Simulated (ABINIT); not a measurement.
Planning a run of ABINIT 10.8.3 on TlBr (Pm-3m). The input:

```
acell 3*1.0 Angstrom
rprim 
  3.980000000000 0.000000000000 0.000000000000
  0.000000000000 3.980000000000 0.000000000000
  0.000000000000 0.000000000000 3.980000000000
ntypat 2
znucl 81 35
natom 2
typat 1 2
xred 
  0.000000000000 0.000000000000 0.000000000000
  0.500000000000 0.500000000000 0.500000000000
pp_dirpath "pseudos"
pseudos "Tl.upf, Br.upf"
ecut 34
ngkpt 4 4 4
nshiftk 1
shiftk 0 0 0
kptopt 1
chksymbreak 0
istwfk *1
occopt 1
irdwfk 1
optdriver 3
nband 281
ecuteps 8.4
inclvkb 2
awtr 1
symchi 1
gwcalctyp 1
nfreqre 0
nfreqim 16
indata_prefix "in"
outdata_prefix "out"
tmpdata_prefix "tmp"
```

```sh
OMP_NUM_THREADS=1 mpirun -n 4 abinit run.abi > log
```

**Question.** Estimate wall time and host memory on 4 MPI ranks of Arm Neoverse V1, shared host.

It took 32 min; on shared hardware allow 16 min to 64 min. Peak host memory was 2.3 GiB.

[Paths, hosts, dates, memory and timing lines, banners, echoed tables and standing remarks are left out of the program output.]

[Logs are printed without paths, hosts, clocks, repeated set-up lines and the standing remarks that a program may print on its own settings, such as how far it seeks lower states.]

[Runs of the session that timed out or met a known fault of the program may be left out.]

[Hosts, paths, dates, database ids (printed as entryN), source tags and the programs' standing remarks are cut or masked in the printed files.]

[G0W0 gaps are taken among the corrected bands and points alone; a level outside them can change the order at an edge.]

[Where the unnamed code stands beside ABINIT at settings called matched, ABINIT's density can come from a denser mesh and the files from another edition; pairs whose starting gaps differed by over 0.03 eV were left out, so agreement reads better than it is.]
